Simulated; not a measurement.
**Fe5SiB2: which magnetic order is lowest**

A self-consistent run ends on one state, which hangs on the start. Several orders of Fe5SiB2 are therefore started and their energies compared.

Main program and level: unnamed code; PBEsol; plane-wave spin-polarised DFT, collinear, default PAW files, self-consistent single point.

### Step 1. Starting point

It takes space group I4/mcm (No. 140, tetragonal). The conventional cell has a = 5.510 Å, b = 5.510 Å, c = 10.280 Å, α = 90.00°, β = 90.00°, γ = 90.00°. Fe has 3 B at 2.14 to 2.16 Å and 2 Si at 2.36 Å nearest. Fe has 4 B at 2.20 Å and 8 Fe at 2.48 Å and 2 Si at 2.57 Å nearest. Si has 10 Fe at 2.36 to 2.57 Å nearest. Nearest to B lie 1 B at 1.86 Å and 8 Fe at 2.14 to 2.20 Å. Farther neighbours are not listed.

### Step 2. Start 1: ferro ++++++++++

The first start has every moment pointing the same way.

input.yaml

```yaml
crystal:
  lattice:
    - [-2.7547555, 2.7547555, 5.139769]
    - [2.7547555, -2.7547555, 5.139769]
    - [2.7547555, 2.7547555, -5.139769]
  atoms:
    - { symbol: Fe, position: [0.532668, 0.032668, 0.837727], spin: 2.8 }
    - { symbol: Fe, position: [0.194941, 0.694941, 0.162273], spin: 2.8 }
    - { symbol: Fe, position: [0.032668, 0.194941, 0.5], spin: 2.8 }
    - { symbol: Fe, position: [0.694941, 0.532668, 0.5], spin: 2.8 }
    - { symbol: Fe, position: [0.467332, 0.967332, 0.162273], spin: 2.8 }
    - { symbol: Fe, position: [0.805059, 0.305059, 0.837727], spin: 2.8 }
    - { symbol: Fe, position: [0.967332, 0.805059, 0.5], spin: 2.8 }
    - { symbol: Fe, position: [0.305059, 0.467332, 0.5], spin: 2.8 }
    - { symbol: Fe, position: [0.5, 0.5, 0.0], spin: 2.8 }
    - { symbol: Fe, position: [0.0, 0.0, 0.0], spin: 2.8 }
    - { symbol: Si, position: [0.25, 0.25, 0.0] }
    - { symbol: Si, position: [0.75, 0.75, 0.0] }
    - { symbol: B, position: [0.880447, 0.380447, 0.260894] }
    - { symbol: B, position: [0.119553, 0.619553, 0.739106] }
    - { symbol: B, position: [0.380447, 0.119553, 0.5] }
    - { symbol: B, position: [0.619553, 0.880447, 0.5] }
magnetization:
  spin_polarized: true
kpoints:
  mp_grid: { grid: [12, 12, 12] }
hamiltonian:
  xc: pbesol
scf:
  occupations: { method: fermi_dirac, width: 0.05 }
  lower_state_search: "off"
checkpoint:
  write: ground.run
  compress: false
  write_wavefunctions: false
  write_every: 100000
```

The run is started by

```sh
$ dft run input.yaml --threads 32 --pin off --max-ram 92160MiB --backend cuda --events-out ev --progress --plain --runs-dir out --max-vram 78GiB
```

Numbers of over 12 decimals in the logs are rounded to 6 here.

Output:

```text
Engine: dft, aarch64-unknown-linux-gnu
Pseudopotentials: kind: paw
Pseudopotential: Fe, paw, valence charge 16, recommended cutoff 420 eV (normal), Fe.paw
Pseudopotential: Si, paw, valence charge 4, recommended cutoff 420 eV (normal), Si.paw
Pseudopotential: B, paw, valence charge 3, recommended cutoff 420 eV (normal), B.paw
Functional definition: PBEsol
  exchange = pbesol_x
  correlation = pbesol_c
concurrent solve slots: 30 of 32 are kept, ahead of what memory takes: no pass of the eigensolver takes more rounds on 30
device memory: the entry about to start is reckoned to put 25.2 GiB on a device that reports 170.2 GiB free (of which the cap on the GPU budget leaves the run 78.0 GiB)
GPU FFT provider: cuFFT
GPU libraries: cuBLAS 13.8.1, cuFFT 12.4.0, cuSOLVER 12.3.2
GPU matrix products: emulated (plane waves: as basis.precision tells), large ones in fixed point in workspaces of 1.00 GiB
Crystal: 16 atoms, lattice volume = 156.016 Å³
Basis set: ecut = 420 eV, 3049 PW (Γ)
Bands: 125, of which v1, the nominal top of the filled ones, is band 90 counted from 1 (89 counted from 0)
Symmetry: 16 space group operations
Space group: I4/mcm (ITA 140), of the structure as read, at distance tolerance 5.4e-5 Å
Magnetic group: BNS 140.541 (UNI 1201), of the structure as read, at distance tolerance 5.4e-5 Å
k-points: 163 of 1728
Non-local potential: Fe, projectors of the file, l = 0: 3, l = 1: 2, l = 2: 3, l = 3: 1
Non-local potential: Si, projectors of the file, l = 0: 2, l = 1: 2, l = 2: 2
Non-local potential: B, projectors of the file, l = 0: 2, l = 1: 2, l = 2: 1
PAW form: soft (Blöchl's): semilocal exchange-correlation on the pseudo side does not see the compensation charge
PAW frozen core: Fe, regenerated for the run's functional, and the local potential with it (the file was generated under x = pbe(κ = 0.804, μ = 0.219515), c = pbe(β = 0.066725))
PAW frozen core: Si, regenerated for the run's functional, and the local potential with it (the file was generated under x = pbe(κ = 0.804, μ = 0.219515), c = pbe(β = 0.066725))
PAW frozen core: B, regenerated for the run's functional, and the local potential with it (the file was generated under x = pbe(κ = 0.804, μ = 0.219515), c = pbe(β = 0.066725))
PAW one-centre angular grid: Fe, 590 points (default); XC on 64 Gauss nodes
PAW one-centre angular grid: Si, 110 points (default); XC on 64 Gauss nodes
PAW one-centre angular grid: B, 110 points (default); XC on 64 Gauss nodes
Initial density: superposition of atomic densities (chi_scale 0.1, normalization cell)
Starting moments: Σ|m| = 28 μB on 10 of 16 sites
Initial wavefunctions: pseudopotential atomic-orbital guess
GPU buffer pool allocated for 91125 grid points (all kernels)
GPU transforms: local potential and band sums: pruned to the plane-wave sphere, on 45×45×45
Functional: x = pbesol(κ = 0.804, μ = 0.123457), c = pbesol(β = 0.046)
SCF iter   1: F=—  HF=-46349.968464 eV  |F-HF|=—  |Δ(HF+E_count)|=         —  Δρ=8.65e-2 (↑8.65e-2 ↓3.97e-2)  dr2=1.79e1  dr2_m=2.80e0  M=21.159 μB ∫|m|=22.361 μB  β_m=0.30  ethr=3.10e-3  ⟨swp⟩=5.9  Hψ=143531  notcnv=0  defer=84
preconditioner: auto → Kerker (q_TF=auto, 2.794 Å⁻¹)  [metal: Δε(μ)=0.001 eV  Ē_g=8.208 eV  σ=0.050 eV  W_gap=0.00  n_scr=60 (ndim 8)  ℏωp=29.7 eV  f_vac=0.000  D(μ)=12.94/eV (n_scr^D=146)]
spin=Collinear: Kerker preconditioning applied to the charge; magnetization (m = ρ↑ − ρ↓) channel mixes plain (no charge-response kernel on spin).
SCF iter   2: F=—  HF=-46348.849265 eV  |F-HF|=—  |Δ(HF+E_count)|=    1.12e0  Δρ=4.96e-2 (↑4.96e-2 ↓4.36e-2)  dr2=5.21e0  dr2_m=2.16e0  M=20.053 μB ∫|m|=21.623 μB  β_m=0.30  ethr=3.10e-3  ⟨swp⟩=2.2  Hψ=60560  notcnv=0  defer=5478
SCF iter   3: F=—  HF=-46348.901438 eV  |F-HF|=—  |Δ(HF+E_count)|=   5.22e-2  Δρ=4.04e-2 (↑4.04e-2 ↓3.99e-2)  dr2=7.09e0  dr2_m=1.33e0  M=19.575 μB ∫|m|=21.328 μB  β_m=0.30  ethr=2.90e-3  ⟨swp⟩=2.1  Hψ=52124  notcnv=0  defer=5478
SCF iter   4: F=—  HF=-46348.609750 eV  |F-HF|=—  |Δ(HF+E_count)|=   2.92e-1  Δρ=2.68e-2 (↑2.66e-2 ↓2.68e-2)  dr2=1.03e0  dr2_m=9.35e-1  M=19.116 μB ∫|m|=21.006 μB  β_m=0.30  ethr=2.90e-3  ⟨swp⟩=2.0  Hψ=49648  notcnv=0  defer=5598
SCF iter   5: F=—  HF=-46348.545629 eV  |F-HF|=—  |Δ(HF+E_count)|=   6.41e-2  Δρ=2.39e-2 (↑2.03e-2 ↓2.39e-2)  dr2=1.02e-1  dr2_m=6.76e-1  M=18.713 μB ∫|m|=20.700 μB  β_m=0.30  ethr=5.74e-4  ⟨swp⟩=3.0  Hψ=61549  notcnv=0  defer=5622
SCF iter   6: F=—  HF=-46348.622155 eV  |F-HF|=—  |Δ(HF+E_count)|=   7.65e-2  Δρ=2.04e-2 (↑1.62e-2 ↓2.04e-2)  dr2=6.08e-2  dr2_m=4.71e-1  M=18.467 μB ∫|m|=20.504 μB  β_m=0.30  ethr=5.64e-5  ⟨swp⟩=2.1  Hψ=49869  notcnv=0  defer=5717
SCF iter   7: F=—  HF=-46348.664523 eV  |F-HF|=—  |Δ(HF+E_count)|=   4.24e-2  Δρ=1.51e-2 (↑1.51e-2 ↓1.39e-2)  dr2=3.33e-3  dr2_m=3.00e-1  M=18.302 μB ∫|m|=20.365 μB  β_m=0.30  ethr=3.38e-5  ⟨swp⟩=2.0  Hψ=56958  notcnv=0  defer=5717
SCF iter   8: F=—  HF=-46348.709073 eV  |F-HF|=—  |Δ(HF+E_count)|=   4.46e-2  Δρ=1.24e-2 (↑1.24e-2 ↓1.22e-2)  dr2=4.19e-3  dr2_m=2.14e-1  M=18.123 μB ∫|m|=20.208 μB  β_m=0.30  ethr=1.85e-6  ⟨swp⟩=2.0  Hψ=66754  notcnv=0  defer=5717
SCF iter   9: F=—  HF=-46348.737328 eV  |F-HF|=—  |Δ(HF+E_count)|=   2.83e-2  Δρ=1.05e-2 (↑1.05e-2 ↓9.83e-3)  dr2=9.13e-4  dr2_m=1.48e-1  M=17.978 μB ∫|m|=20.074 μB  β_m=0.30  ethr=1.85e-6  ⟨swp⟩=2.0  Hψ=61785  notcnv=0  defer=5717
Mixer restart at iter 9: flushing history
spin-set hold released at iteration 9 (site moments contracting): the magnetisation degrees of freedom join the quasi-Newton model from the next iteration; the mixer history was flushed
[...]
SCF iter  11: F=—  HF=-46348.807564 eV  |F-HF|=—  |Δ(HF+E_count)|=   5.46e-2  Δρ=1.07e-2 (↑8.43e-3 ↓1.07e-2)  dr2=5.00e-1  dr2_m=2.25e-2  M=17.416 μB ∫|m|=19.515 μB  β_m=0.21  ethr=5.07e-7  ⟨swp⟩=3.0  Hψ=83298  notcnv=0  defer=5723  recentre
SCF iter  12: F=—  HF=-46348.781145 eV  |F-HF|=—  |Δ(HF+E_count)|=   2.64e-2  Δρ=4.64e-3 (↑4.39e-3 ↓4.64e-3)  dr2=1.35e-3  dr2_m=2.88e-2  M=17.452 μB ∫|m|=19.553 μB  β_m=0.50  ethr=5.07e-7  ⟨swp⟩=3.0  Hψ=82099  notcnv=0  defer=5744
SCF iter  13: F=—  HF=-46348.790641 eV  |F-HF|=—  |Δ(HF+E_count)|=   9.50e-3  Δρ=6.01e-4 (↑4.08e-4 ↓6.01e-4)  dr2=1.74e-4  dr2_m=3.24e-4  M=17.039 μB ∫|m|=19.094 μB  β_m=0.75  ethr=5.07e-7  ⟨swp⟩=2.5  Hψ=70636  notcnv=0  defer=5765
SCF iter  14: F=—  HF=-46348.789908 eV  |F-HF|=—  |Δ(HF+E_count)|=   7.33e-4  Δρ=5.50e-4 (↑3.58e-4 ↓5.50e-4)  dr2=1.03e-3  dr2_m=5.21e-5  M=17.017 μB ∫|m|=19.045 μB  β_m=0.86  ethr=9.65e-8  ⟨swp⟩=2.5  Hψ=65717  notcnv=0  defer=5764
SCF iter  15: F=—  HF=-46348.790510 eV  |F-HF|=—  |Δ(HF+E_count)|=   6.02e-4  Δρ=3.22e-4 (↑1.55e-4 ↓3.22e-4)  dr2=2.97e-4  dr2_m=1.50e-5  M=17.013 μB ∫|m|=19.041 μB  β_m=0.75  ethr=9.65e-8  ⟨swp⟩=2.2  Hψ=60425  notcnv=0  defer=5764
SCF iter  16: F=—  HF=-46348.789887 eV  |F-HF|=—  |Δ(HF+E_count)|=   6.23e-4  Δρ=5.42e-5 (↑5.42e-5 ↓2.93e-5)  dr2=5.54e-6  dr2_m=1.35e-6  M=17.011 μB ∫|m|=19.036 μB  β_m=0.84  ethr=9.65e-8  ⟨swp⟩=2.0  Hψ=49045  notcnv=0  defer=5770
SCF iter  17: F=—  HF=-46348.792113 eV  |F-HF|=—  |Δ(HF+E_count)|=   2.23e-3  Δρ=2.72e-5 (↑2.72e-5 ↓2.33e-5)  dr2=2.62e-6  dr2_m=1.86e-7  M=17.009 μB ∫|m|=19.032 μB  β_m=0.92  ethr=3.08e-9  ⟨swp⟩=2.1  Hψ=52368  notcnv=0  defer=5777
SCF iter  18: F=—  HF=-46348.792113 eV  |F-HF|=—  |Δ(HF+E_count)|=   1.34e-7  Δρ=3.94e-5 (↑1.42e-5 ↓3.94e-5)  dr2=4.99e-6  dr2_m=2.36e-7  M=17.008 μB ∫|m|=19.032 μB  β_m=0.96  ethr=1.45e-9  ⟨swp⟩=2.0  Hψ=47202  notcnv=0  defer=5777
SCF iter  19: F=—  HF=-46348.792113 eV  |F-HF|=—  |Δ(HF+E_count)|=   1.10e-7  Δρ=2.37e-5 (↑9.91e-6 ↓2.37e-5)  dr2=1.92e-6  dr2_m=7.46e-8  M=17.008 μB ∫|m|=19.032 μB  β_m=0.95  ethr=1.45e-9  ⟨swp⟩=1.0  Hψ=34904  notcnv=0  defer=5777
SCF iter  20: F=-46348.792113 eV  HF=-46348.792113 eV  |F-HF|=1.37e-9  |Δ(HF+E_count)|=   9.65e-8  Δρ=8.31e-7 (↑8.31e-7 ↓5.48e-7)  dr2=5.04e-10  dr2_m=4.99e-10  M=17.008 μB ∫|m|=19.032 μB  ethr=5.56e-11  ⟨swp⟩=1.7  Hψ=83975  notcnv=0
SCF 1 converged in 20 iterations: F = -46348.792113 eV  dr2 = 5.04e-10
  greatest PAW one-centre occupation: 1.002 electrons in one spin orbital (limit 2), on the Fe atom at site 9 (counted from 0), in its partial waves of l = 1
SCF converged after 20 iterations
Magnetization: 17.0082 μB (98.5041 up, 81.4959 down)
Absolute magnetization: 19.0320 μB (∫|ρ↑−ρ↓|, with the PAW one-centre terms)
Spin contamination: 0.2955 ħ² per cell (⟨S²⟩ above its minimum at these occupations)
Per-site moments (μB) at R_I (Å): [(1.660885, 0.880754), (1.660885, 0.880754), (1.660885, 0.880754), (1.660885, 0.880754), (1.660885, 0.880754), (1.660885, 0.880754), (1.660885, 0.880754), (1.660885, 0.880754), (1.998366, 0.906318), (1.998366, 0.906318), (-0.080375, 0.972885), (-0.080375, 0.972885), (-0.084568, 0.768498), (-0.084568, 0.768498), (-0.084568, 0.768498), (-0.084568, 0.768498)]
Free energy (F): -46348.792113 eV
Harris-Foulkes:  -46348.792113 eV  (|F-HF|=1.37e-9)
Internal energy: -46348.676056 eV  (E = F + TS)
E sigma→0 (E₀):  -46348.734085 eV
Entropy (-TS):   -0.116057 eV (-7.254 meV/atom)
Fermi energy:    17.627880 eV
--- Per-component energies (eV) ---
  E_band       = -2106.630472
  E_kinetic    = 3816.307989
  E_local      = -23392.732799  (includes V_loc(G=0)·N_el)
  E_nonlocal   = 2275.094100
  E_hartree    = 9973.006966
  E_xc         = -1423.748078
  E_vxc        = -1780.631070  (∫ρ·V_xc dr)
  E_paw        = -14637.777077  (= ΣΔE_a)
  E_vpaw       = -2970.687093  (= ΣTr[D̂ρ^β])
  E_aug_tail   = 0.008467  (compensation charges beyond the density's cutoff)
  E_ewald      = -22960.749606
  E_core_change = 1.913982  (= ΣΔE_core)
  E_smearing   = -0.116057  (= −TS)
  E_closure    = 0.000000  (closes the sum)
  Σ components = -46348.792113   (vs F -46348.792113, Δ=0.00e0)
```

The job ended after 12 s (1 × NVIDIA GB200 with 32 threads of Arm Neoverse V2, shared host; peak memory 1.1 GiB; 3.6 min of CPU time).

Site moment by atom:

```tsv
atom	site moment (μB)
Fe1	1.66
Fe2	1.66
Fe3	1.66
Fe4	1.66
Fe5	1.66
Fe6	1.66
Fe7	1.66
Fe8	1.66
Fe9	2.00
Fe10	2.00
Si11	-0.08
Si12	-0.08
B13	-0.08
B14	-0.08
B15	-0.08
B16	-0.08
```

The run ends ferromagnetic, with moments up to 2.00 μB.

(Continued in part 2 of 2.)

[Logs and program files are shortened in this print: banners, set-up blocks, solver, clock and traceback lines can be left out without a mark of their own.]

[Logs are printed without paths, hosts, clocks, repeated set-up lines and the standing remarks that a program may print on its own settings, such as how far it seeks lower states.]

[Hosts, paths, dates, database ids (printed as entryN), source tags and the programs' standing remarks are cut or masked in the printed files.]

[Where a cell is said to come from a database of computed structures, the database is the Materials Project.]
